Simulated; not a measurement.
**Charge state 0 of Se_F in KPF6 (R-3)**

Wanted: the geometry of Se_F at charge 0 in KPF6 (R-3), and the states that it brings. We take a cell of 64 host atoms with 1 F taken out and 1 Se put in.

Main program and level: unnamed code; plane-wave PAW DFT, PBEsol and LDA; relaxation and single points of a defect supercell.

## 1. The structure

The cell holds 64 atoms: 8 K, 8 P, 47 F and 1 Se. Its edges and angles: a = 9.665 Å, b = 9.665 Å, c = 9.665 Å, α = 98.2°, β = 98.2°, γ = 98.2°. It derives from KPF6 (space group R-3). Nearest the centre at fractional (0.624, 0.463, 0.613): Se43 at 0.00 Å, P58 at 1.63 Å, F52 at 2.29 Å, F32 at 2.29 Å, F14 at 2.31 Å, F37 at 2.31 Å, K41 at 2.91 Å, K57 at 2.91 Å.

Coordinates:

```xyz
64
Lattice="7.3059 4.2181 4.7174 -7.3059 4.2181 4.7174 0.0000 -8.4361 4.7174" Properties=species:S:1:pos:R:3 pbc="T T T"
K     0.0000    0.0000    3.5380
P     0.0000    0.0000    0.0000
F    -2.4695    1.5192    3.3042
F    -0.0809   -2.8983    3.3042
F    -2.5504   -1.3791    3.7719
F     0.0809    2.8983    3.7719
F     2.4695   -1.5192    3.7719
F     2.5504    1.3791    3.3042
K     0.0000   -4.2181    5.8967
P     0.0000   -4.2181    2.3587
F    -2.4695   -2.6988    5.6629
F    -0.0809   -7.1163    5.6629
F    -2.5504   -5.5971    6.1306
F     0.0809   -1.3198    6.1306
F     2.4695   -5.7373    6.1306
F     2.5504   -2.8390    5.6629
K    -3.6529    2.1090    5.8967
P    -3.6529    2.1090    2.3587
F    -6.1225    3.6283    5.6629
F    -3.7339   -0.7893    5.6629
F    -6.2034    0.7300    6.1306
F    -3.5720    5.0073    6.1306
F    -1.1834    0.5898    6.1306
F    -1.1025    3.4881    5.6629
K    -3.6529   -2.1090    8.2554
P    -3.6529   -2.1090    4.7174
F    -6.1225   -0.5898    8.0216
F    -3.7339   -5.0073    8.0216
F    -6.2034   -3.4881    8.4893
F    -3.5720    0.7893    8.4893
F    -1.1834   -3.6283    8.4893
F    -1.1025   -0.7300    8.0216
K     3.6529    2.1090    5.8967
P     3.6529    2.1090    2.3587
F     1.1834    3.6283    5.6629
F     3.5720   -0.7893    5.6629
F     1.1025    0.7300    6.1306
F     3.7339    5.0073    6.1306
F     6.1225    0.5898    6.1306
F     6.2034    3.4881    5.6629
K     3.6529   -2.1090    8.2554
P     3.6529   -2.1090    4.7174
Se    1.1834   -0.5898    8.0216
F     3.5720   -5.0073    8.0216
F     1.1025   -3.4881    8.4893
F     3.7339    0.7893    8.4893
F     6.1225   -3.6283    8.4893
F     6.2034   -0.7300    8.0216
K     0.0000    4.2181    8.2554
P     0.0000    4.2181    4.7174
F    -2.4695    5.7373    8.0216
F    -0.0809    1.3198    8.0216
F    -2.5504    2.8390    8.4893
F     0.0809    7.1163    8.4893
F     2.4695    2.6988    8.4893
F     2.5504    5.5971    8.0216
K     0.0000    0.0000   10.6141
P     0.0000    0.0000    7.0761
F    -2.4695    1.5192   10.3803
F    -0.0809   -2.8983   10.3803
F    -2.5504   -1.3791   10.8480
F     0.0809    2.8983   10.8480
F     2.4695   -1.5192   10.8480
F     2.5504    1.3791   10.3803
```

The host's dielectric constants go in as inputs: (1.88, 1.88, 1.92) for the electrons alone, (7.64, 7.64, 5.17) with the ions, computed on the host (DFPT, PBEsol).

The cell's shortest repeat is 9.7 Å.

The total moment is held at 1 μB.

## 2. Relaxation, PBEsol

The atoms start from small random displacements. Forces are taken at the zone centre alone. The electron count is odd, so at least one spin is unpaired; this run locks the moment at 1 μB.

Contents of q0_M1.relax/input.yaml:

```yaml
crystal:
  lattice:
    - [3.65294314, 2.1090277, 2.35869568]
    - [-3.65294314, 2.1090277, 2.35869568]
    - [0.0, -4.21805541, 2.35869568]
  atoms:
    - { symbol: K, position: [0.5, 0.5, 0.5] }
    - { symbol: P, position: [0.0, 0.0, 0.0] }
    - { symbol: F, position: [0.24899457, 0.92503075, 0.22684031] }
    - { symbol: F, position: [0.22684031, 0.24899457, 0.92503075] }
    - { symbol: F, position: [0.07496925, 0.77315969, 0.75100543] }
    - { symbol: F, position: [0.77315969, 0.75100543, 0.07496925] }
    - { symbol: F, position: [0.75100543, 0.07496925, 0.77315969] }
    - { symbol: F, position: [0.92503075, 0.22684031, 0.24899457] }
  supercell: [2, 2, 2]
  defects: [{ substitution: { at: 42, symbol: Se } }]
basis:
  ecutwfc: 420
  xc_grid: 2
hamiltonian:
  xc: pbesol
kpoints:
  mp_grid: { grid: [1, 1, 1] }
magnetization:
  spin_polarized: true
  initial_magnetization: 1
  spin_locking: { lock_magnetization: hard }
scf:
  occupations: { method: fixed }
  max_iter: 60
output:
  forces: true
  charged_corrections: { epsilon: [1.88, 1.88, 1.92], static_epsilon: [7.64, 7.64, 5.17] }
relax:
  f_tol: 0.02
  max_steps: 80
  random_displacement: { seed: 9962 }
checkpoint:
  write: "../q0_M1.relax.run"
  compress: false
  write_wavefunctions: true
  write_every: 100000
```

Launch:

```
$ dft run input.yaml --threads 4 --pin off --max-ram 6594MiB --backend cpu --events-out ev --progress --plain --runs-dir out
```

Numbers of over 12 decimals in the logs are rounded to 6 here.

Output:

```text
[... repeated set-up lines and file paths are left out, and long positions are rounded to six places ...]
Engine: dft, aarch64-unknown-linux-gnu
Pseudopotentials: kind: paw
Pseudopotential: K, paw, valence charge 9, recommended cutoff 420 eV (normal), K.paw
Pseudopotential: P, paw, valence charge 5, recommended cutoff 420 eV (normal), P.paw
Pseudopotential: F, paw, valence charge 7, recommended cutoff 420 eV (normal), F.paw
Pseudopotential: Se, paw, valence charge 16, recommended cutoff 420 eV (normal), Se.paw
Functional definition: PBEsol
  exchange = pbesol_x
  correlation = pbesol_c
Crystal: 64 atoms, lattice volume = 872.245 Å³
Basis set: ecut = 420 eV, 17013 PW (Γ), exchange–correlation on 144×144×144 points (8 copies of the dense FFT grid, shifted against one another)
Bands: 293, of which v1, the nominal top of the filled ones, is band 229 counted from 1 (228 counted from 0)
Symmetry: 1 space group operations
k-points: 1
Non-local potential: K, projectors of the file, l = 0: 3, l = 1: 2, l = 2: 2
Non-local potential: P, projectors of the file, l = 0: 2, l = 1: 2, l = 2: 2
Non-local potential: F, projectors of the file, l = 0: 2, l = 1: 2, l = 2: 1
Non-local potential: Se, projectors of the file, l = 0: 2, l = 1: 2, l = 2: 3, l = 3: 1
PAW form: soft (Blöchl's): semilocal exchange-correlation on the pseudo side does not see the compensation charge
PAW frozen core: K, regenerated for the run's functional, and the local potential with it (the file was generated under x = pbe(κ = 0.804, μ = 0.219515), c = pbe(β = 0.066725))
PAW frozen core: P, regenerated for the run's functional, and the local potential with it (the file was generated under x = pbe(κ = 0.804, μ = 0.219515), c = pbe(β = 0.066725))
PAW frozen core: F, regenerated for the run's functional, and the local potential with it (the file was generated under x = pbe(κ = 0.804, μ = 0.219515), c = pbe(β = 0.066725))
PAW frozen core: Se, regenerated for the run's functional, and the local potential with it (the file was generated under x = pbe(κ = 0.804, μ = 0.219515), c = pbe(β = 0.066725))
PAW one-centre angular grid: K, 110 points (default); XC on 64 Gauss nodes
PAW one-centre angular grid: P, 110 points (default); XC on 64 Gauss nodes
PAW one-centre angular grid: F, 110 points (default); XC on 64 Gauss nodes
PAW one-centre angular grid: Se, 590 points (default); XC on 64 Gauss nodes
Initial density: superposition of atomic densities (chi_scale 0.1, normalization cell, long waves kept (reshape's long-wave potential 0.59 eV rms))
Starting moments: Σ|m| = 1 μB on 64 of 64 sites
Initial wavefunctions: pseudopotential atomic-orbital guess
Functional: x = pbesol(κ = 0.804, μ = 0.123457), c = pbesol(β = 0.046)
SCF iter   1: F=—  HF=-61169.315261 eV  |F-HF|=—  |Δ(HF+E_count)|=         —  Δρ=4.15e-2 (↑4.01e-2 ↓4.15e-2)  dr2=1.07e2  dr2_m=2.20e-1  M=1.000 μB ∫|m|=1.056 μB  β_m=0.30  ethr=3.10e-3  ⟨swp⟩=9.0  Hψ=2254  notcnv=0  defer=124
preconditioner: auto → Resta (q_TF=auto, 2.450 Å⁻¹)  ε∞=3.2  [insulator: Δε(μ)=0.186 eV  Ē_g=17.538 eV  n_scr=212 (ndim 8)  ℏωp=26.0 eV  f_vac=0.077  ε∞_Penn≈3.2]
spin=Collinear: Resta preconditioning applied to the charge; magnetization (m = ρ↑ − ρ↓) channel mixes plain (no charge-response kernel on spin).
SCF iter   2: F=—  HF=-61145.308633 eV  |F-HF|=—  |Δ(HF+E_count)|=    2.40e1  Δρ=2.77e-2 (↑2.68e-2 ↓2.77e-2)  dr2=5.18e1  dr2_m=1.11e-1  M=1.000 μB ∫|m|=1.058 μB  β_m=0.59  ethr=3.10e-3  ⟨swp⟩=5.0  Hψ=1170  notcnv=0  defer=120
SCF iter   3: F=—  HF=-61127.886176 eV  |F-HF|=—  |Δ(HF+E_count)|=    1.74e1  Δρ=2.31e-2 (↑1.36e-2 ↓2.31e-2)  dr2=8.01e0  dr2_m=4.54e-1  M=1.000 μB ∫|m|=1.252 μB  β_m=0.53  ethr=3.10e-3  ⟨swp⟩=7.0  Hψ=1125  notcnv=0  defer=125
SCF iter   4: F=—  HF=-61125.868190 eV  |F-HF|=—  |Δ(HF+E_count)|=    2.02e0  Δρ=1.02e-2 (↑4.96e-3 ↓1.02e-2)  dr2=1.71e0  dr2_m=1.96e-1  M=1.000 μB ∫|m|=1.202 μB  β_m=0.77  ethr=1.75e-3  ⟨swp⟩=3.5  Hψ=989  notcnv=0  defer=125
SCF iter   5: F=—  HF=-61125.426059 eV  |F-HF|=—  |Δ(HF+E_count)|=   4.42e-1  Δρ=3.22e-3 (↑2.82e-3 ↓3.22e-3)  dr2=2.97e-1  dr2_m=4.02e-3  M=1.000 μB ∫|m|=1.106 μB  β_m=0.78  ethr=3.75e-4  ⟨swp⟩=4.5  Hψ=967  notcnv=0  defer=125
SCF iter   6: F=—  HF=-61125.360993 eV  |F-HF|=—  |Δ(HF+E_count)|=   6.51e-2  Δρ=1.86e-3 (↑1.41e-3 ↓1.86e-3)  dr2=5.44e-2  dr2_m=2.41e-3  M=1.000 μB ∫|m|=1.102 μB  β_m=0.73  ethr=6.50e-5  ⟨swp⟩=5.0  Hψ=992  notcnv=0  defer=125
SCF iter   7: F=—  HF=-61125.354859 eV  |F-HF|=—  |Δ(HF+E_count)|=   6.13e-3  Δρ=9.43e-4 (↑5.50e-4 ↓9.43e-4)  dr2=1.19e-2  dr2_m=9.10e-4  M=1.000 μB ∫|m|=1.100 μB  β_m=0.74  ethr=1.19e-5  ⟨swp⟩=4.0  Hψ=1070  notcnv=0  defer=125
SCF iter   8: F=—  HF=-61125.356056 eV  |F-HF|=—  |Δ(HF+E_count)|=   1.20e-3  Δρ=5.16e-4 (↑3.12e-4 ↓5.16e-4)  dr2=3.62e-3  dr2_m=2.23e-4  M=1.000 μB ∫|m|=1.096 μB  β_m=0.62  ethr=2.60e-6  ⟨swp⟩=3.0  Hψ=971  notcnv=0  defer=125
SCF iter   9: F=—  HF=-61125.357605 eV  |F-HF|=—  |Δ(HF+E_count)|=   1.55e-3  Δρ=7.21e-5 (↑7.10e-5 ↓7.21e-5)  dr2=1.27e-4  dr2_m=8.18e-6  M=1.000 μB ∫|m|=1.095 μB  β_m=0.70  ethr=7.91e-7  ⟨swp⟩=3.0  Hψ=1003  notcnv=0  defer=125
SCF iter  10: F=—  HF=-61125.357748 eV  |F-HF|=—  |Δ(HF+E_count)|=   1.43e-4  Δρ=3.51e-5 (↑3.17e-5 ↓3.51e-5)  dr2=2.60e-5  dr2_m=5.58e-7  M=1.000 μB ∫|m|=1.094 μB  β_m=0.69  ethr=2.77e-8  ⟨swp⟩=3.0  Hψ=1026  notcnv=0  defer=125
SCF iter  11: F=-61125.357764 eV  HF=-61125.357762 eV  |F-HF|=1.75e-6  |Δ(HF+E_count)|=   1.43e-5  Δρ=1.13e-5 (↑1.13e-5 ↓1.13e-5)  dr2=3.37e-6  dr2_m=6.17e-8  M=1.000 μB ∫|m|=1.094 μB  ethr=2.19e-9  ⟨swp⟩=5.0  Hψ=1661  notcnv=0
SCF 1 converged in 11 iterations: F = -61125.357764 eV  dr2 = 3.37e-6
  greatest PAW one-centre occupation: 1.000 electrons in one spin orbital (limit 2), on the Se atom at site 42 (counted from 0), in its partial waves of l = 2
relax step   1: F+E_penalty+E_count = -61125.35776383 eV  Δ(F+E_penalty+E_count) = +0.000e0 eV  max|allowed force component| = 3.412e1 eV/Å  Δτ_max = 0.0000 Å  (11 SCF iters, dr2 threshold 1.00e-5 eV, accepted)
[... the SCF cycles and remarks between the steps are left out from here to the last step ...]
relax step   2: F+E_penalty+E_count = -61133.69414356 eV  Δ(F+E_penalty+E_count) = -8.336e0 eV  max|allowed force component| = 9.882e0 eV/Å  Δτ_max = 0.1997 Å  (7 SCF iters, dr2 threshold 1.00e-4 eV, accepted)
relax step   3: F+E_penalty+E_count = -61136.98124135 eV  Δ(F+E_penalty+E_count) = -3.287e0 eV  max|allowed force component| = 3.090e0 eV/Å  Δτ_max = 0.1930 Å  (6 SCF iters, dr2 threshold 1.00e-4 eV, accepted)
relax step   4: F+E_penalty+E_count = -61138.13862443 eV  Δ(F+E_penalty+E_count) = -1.157e0 eV  max|allowed force component| = 8.194e-1 eV/Å  Δτ_max = 0.1944 Å  (6 SCF iters, dr2 threshold 1.00e-4 eV, accepted)
relax step   5: F+E_penalty+E_count = -61138.24651080 eV  Δ(F+E_penalty+E_count) = -1.079e-1 eV  max|allowed force component| = 2.549e-1 eV/Å  Δτ_max = 0.2000 Å  (7 SCF iters, dr2 threshold 4.72e-5 eV, accepted)
relax step   6: F+E_penalty+E_count = -61138.24456533 eV  Δ(F+E_penalty+E_count) = +1.945e-3 eV  max|allowed force component| = 5.118e-1 eV/Å  Δτ_max = 0.2000 Å  (8 SCF iters, dr2 threshold 4.57e-6 eV, rejected (line search))
relax step   7: F+E_penalty+E_count = -61138.30400592 eV  Δ(F+E_penalty+E_count) = -5.750e-2 eV  max|allowed force component| = 6.119e-2 eV/Å  Δτ_max = 0.0979 Å  (9 SCF iters, accepted)
SCF iter   1: F=—  HF=-61138.322983 eV  |F-HF|=—  |Δ(HF+E_count)|=         —  Δρ=2.25e-3 (↑2.15e-3 ↓2.25e-3)  dr2=6.92e-2  dr2_m=1.63e-3  M=1.000 μB ∫|m|=1.106 μB  β_m=0.30  ethr=1.06e-4  ⟨swp⟩=6.5  Hψ=1317  notcnv=0  defer=125
SCF iter   2: F=—  HF=-61138.312014 eV  |F-HF|=—  |Δ(HF+E_count)|=   1.10e-2  Δρ=1.52e-3 (↑1.45e-3 ↓1.52e-3)  dr2=2.81e-2  dr2_m=8.17e-4  M=1.000 μB ∫|m|=1.103 μB  β_m=0.56  ethr=1.51e-5  ⟨swp⟩=3.0  Hψ=933  notcnv=0  defer=125
SCF iter   3: F=—  HF=-61138.306671 eV  |F-HF|=—  |Δ(HF+E_count)|=   5.34e-3  Δρ=2.32e-4 (↑2.32e-4 ↓2.32e-4)  dr2=6.64e-4  dr2_m=2.58e-5  M=1.000 μB ∫|m|=1.102 μB  β_m=0.66  ethr=6.14e-6  ⟨swp⟩=3.5  Hψ=941  notcnv=0  defer=125
SCF iter   4: F=—  HF=-61138.306792 eV  |F-HF|=—  |Δ(HF+E_count)|=   1.21e-4  Δρ=8.83e-5 (↑8.69e-5 ↓8.83e-5)  dr2=1.56e-4  dr2_m=1.50e-6  M=1.000 μB ∫|m|=1.102 μB  β_m=0.64  ethr=1.45e-7  ⟨swp⟩=3.0  Hψ=989  notcnv=0  defer=125
SCF iter   5: F=—  HF=-61138.306778 eV  |F-HF|=—  |Δ(HF+E_count)|=   1.37e-5  Δρ=2.12e-5 (↑2.09e-5 ↓2.12e-5)  dr2=9.84e-6  dr2_m=7.62e-8  M=1.000 μB ∫|m|=1.102 μB  β_m=0.73  ethr=3.40e-8  ⟨swp⟩=3.0  Hψ=931  notcnv=0  defer=125
SCF iter   6: F=—  HF=-61138.308670 eV  |F-HF|=—  |Δ(HF+E_count)|=   1.89e-3  Δρ=7.27e-6 (↑7.21e-6 ↓7.27e-6)  dr2=1.48e-6  dr2_m=1.13e-8  M=1.000 μB ∫|m|=1.102 μB  β_m=0.81  ethr=2.15e-9  ⟨swp⟩=3.0  Hψ=1122  notcnv=0  defer=125
SCF iter   7: F=—  HF=-61138.308671 eV  |F-HF|=—  |Δ(HF+E_count)|=   9.64e-7  Δρ=3.86e-6 (↑3.82e-6 ↓3.86e-6)  dr2=3.31e-7  dr2_m=1.05e-9  M=1.000 μB ∫|m|=1.102 μB  β_m=0.75  ethr=3.25e-10  ⟨swp⟩=2.5  Hψ=932  notcnv=0  defer=125
SCF iter   8: F=-61138.308671 eV  HF=-61138.308671 eV  |F-HF|=5.81e-9  |Δ(HF+E_count)|=   1.39e-8  Δρ=1.34e-6 (↑1.34e-6 ↓1.33e-6)  dr2=4.04e-8  dr2_m=3.67e-10  M=1.000 μB ∫|m|=1.102 μB  ethr=2.19e-11  ⟨swp⟩=5.0  Hψ=1798  notcnv=0
SCF 8 converged in 8 iterations: F = -61138.308671 eV  dr2 = 4.04e-8
relax step   8: F+E_penalty+E_count = -61138.30867129 eV  Δ(F+E_penalty+E_count) = -4.665e-3 eV  max|allowed force component| = 1.991e-2 eV/Å  Δτ_max = 0.0465 Å  (8 SCF iters, accepted)
NSCF: frozen V_eff on 1 k-points
the band table was solved once a step of the walk had ended and its energy, with any forces and stress, was formed, with the checks that follow a solve (2600 applications of the Hamiltonian). They found nothing against the state; [...]
SCF converged after 8 iterations
Stability checked in part: among states of this total moment the steps that led to this state did not find it unstable. No probe was made; neither looks for a lower state of another moment (fixed_total_moment; see scf.lower_state_search)
Magnetization: 1.0000 μB (229.0000 up, 228.0000 down)
Absolute magnetization: 1.0752 μB (∫|ρ↑−ρ↓|, with the PAW one-centre terms)
Spin contamination: 0.0027 ħ² per cell (⟨S²⟩ above its minimum at these occupations)
Per-site moments (μB) at R_I (Å): [(4.244295724093304e-5, 1.126773), (-7.22790085777749e-7, 0.667303), (2.4425234019449727e-5, 0.668004), [... 61 left out ...]
Free energy (F): -61138.308671 eV
Harris-Foulkes:  -61138.308671 eV  (|F-HF|=5.81e-9)
Internal energy: -61138.308671 eV  (E = F + TS)
E sigma→0 (E₀):  -61138.308671 eV
Fermi energy:    3.819867 (↑ 3.509806, ↓ 3.819867) eV
--- Per-component energies (eV) ---
  E_band       = -3748.920736
  E_kinetic    = 12531.507215
  E_local      = -39548.907581  (includes V_loc(G=0)·N_el)
  E_nonlocal   = 3205.243692
  E_hartree    = 14964.325272
  E_xc         = -5376.144301
  E_vxc        = -6687.844506  (∫ρ·V_xc dr)
  E_paw        = -21499.736348  (= ΣΔE_a)
  E_vpaw       = -3177.668660  (= ΣTr[D̂ρ^β])
  E_aug_tail   = 0.096613  (compensation charges beyond the density's cutoff)
  E_ewald      = -25418.928337
  E_core_change = 4.235104  (= ΣΔE_core)
  E_smearing   = -0.000000  (= −TS)
  E_closure    = -0.000000  (closes the sum)
  Σ components = -61138.308671   (vs F -61138.308671, Δ=0.00e0)
--- Forces (eV/Å), atoms counted from 1 ---
  atom   1  K      0.00303942    -0.00082742    -0.00939095
  atom   2  P      0.00808409    -0.00147221     0.00966617
  [... 11 atoms left out ...]
  atom  14  F      0.00209287     0.00481670     0.00419117
  [... 17 atoms left out ...]
  atom  32  F     -0.01158041     0.00048575     0.00263136
  [... 4 atoms left out ...]
  atom  37  F      0.00489545     0.00040511    -0.00555736
  [... 3 atoms left out ...]
  atom  41  K     -0.00734889     0.00887245    -0.00374238
  [... 1 atom left out ...]
  atom  43  Se     0.00093429    -0.00693541    -0.01906390
  [... 1 atom left out ...]
  atom  45  F     -0.00220130    -0.00266088     0.00294540
  atom  46  F      0.00175571     0.00271096    -0.00004967
  [... 5 atoms left out ...]
  atom  52  F     -0.01124002     0.01378039     0.00193238
  [... 4 atoms left out ...]
  atom  57  K     -0.00155737     0.00203601     0.00433239
  atom  58  P      0.01019205     0.00397467     0.01991184
  [... 6 atoms left out ...]
  max |Σ_I F_I| component: 7.36e-5 eV/Å
--- Band table (eV) ---
  k-point 0 ↑: bands = ["-42.8670", "-42.8478", "-42.6489", "-42.5066", [... 285 left out ...] "13.6202", "13.6294", "13.6727", "13.7285"]
  k-point 0 ↓: bands = ["-42.7080", "-42.7057", "-42.5123", "-42.4795", [... 285 left out ...] "13.6279", "13.6362", "13.6785", "13.7349"]
--- Relaxed structure (8 steps of the walk, 7 accepted, 0 SCFs on fresh bases) ---
  F+E_penalty+E_count = -61138.30867129 eV   max|allowed force component| = 1.991e-2 eV/Å
  atoms:
    - { symbol: K, position: [0.245967, 0.246529, 0.244640] }
    - { symbol: P, position: [0.007511, -0.004594, 0.009543] }
    [... 11 atoms left out ...]
    - { symbol: F, position: [0.362883, 0.373271, 0.515147] }
    [... 17 atoms left out ...]
    - { symbol: F, position: [0.427399, 0.616168, 0.595402] }
    [... 4 atoms left out ...]
    - { symbol: F, position: [0.516908, 0.386782, 0.352394] }
    [... 3 atoms left out ...]
    - { symbol: K, position: [0.767023, 0.218818, 0.768730] }
    [... 1 atom left out ...]
    - { symbol: Se, position: [0.651891, 0.465307, 0.639403] }
    [... 1 atom left out ...]
    - { symbol: F, position: [0.538454, 0.384428, 0.879446] }
    - { symbol: F, position: [0.897471, 0.371925, 0.541666] }
    [... 5 atoms left out ...]
    - { symbol: F, position: [0.581510, 0.629567, 0.431096] }
    [... 4 atoms left out ...]
    - { symbol: K, position: [0.752527, 0.783579, 0.753617] }
    - { symbol: P, position: [0.474508, 0.502072, 0.475841] }
    [... 6 atoms left out ...]
```

Run time: 2.8 min. Hardware: 4 threads of Arm Neoverse N1, shared host; peak memory 1.8 GiB; 11 min of CPU time.

Relaxation path:

```csv
step,energy less that of the first step (eV),largest force component (eV/Å)
1,0.0000,34.1210
2,-8.3364,9.8820
3,-11.6235,3.0897
4,-12.7809,0.8194
5,-12.8887,0.2550
6,-12.8868,0.5118
7,-12.9462,0.0612
8,-12.9509,0.0199
```

Relaxation step 6 was tried and not accepted.

The atoms that moved most (Å, from the sites as typed, ahead of the random displacement, the mean shift of all atoms taken out):

```csv
atom,dx,dy,dz,length
K41,0.357,-0.219,0.026,0.420
F32,-0.272,0.107,-0.285,0.408
F52,-0.265,0.150,-0.270,0.407
Se43,0.185,-0.093,0.270,0.340
F23,-0.143,0.080,-0.297,0.339
K57,-0.222,0.120,0.192,0.317
P58,-0.197,0.103,-0.220,0.312
F14,-0.152,0.078,-0.223,0.281
```

The largest force component ends at 0.0199 eV/Å, within the tolerance of 0.02 eV/Å. The energy fell by 12.95 eV, counted from the randomly displaced start.

Neighbours of Se43 at the end:

```csv
atom,distance (Å)
P58,2.264
F32,2.799
F52,2.805
F37,2.839
F14,2.840
F45,2.863
F46,2.890
F63,3.019
```

[end of part 1 of 3]

[Logs are printed without paths, hosts, clocks, repeated set-up lines and the standing remarks that a program may print on its own settings, such as how far it seeks lower states.]

[Hosts, paths, dates, database ids (printed as entryN), source tags and the programs' standing remarks are cut or masked in the printed files.]

[A defect's name tells the site on which it was built; relaxed atoms can leave that site.]

[For some hosts the program warned that the k-mesh of the response run may be too coarse for force constants and the static dielectric constant; such warnings are not shown here.]
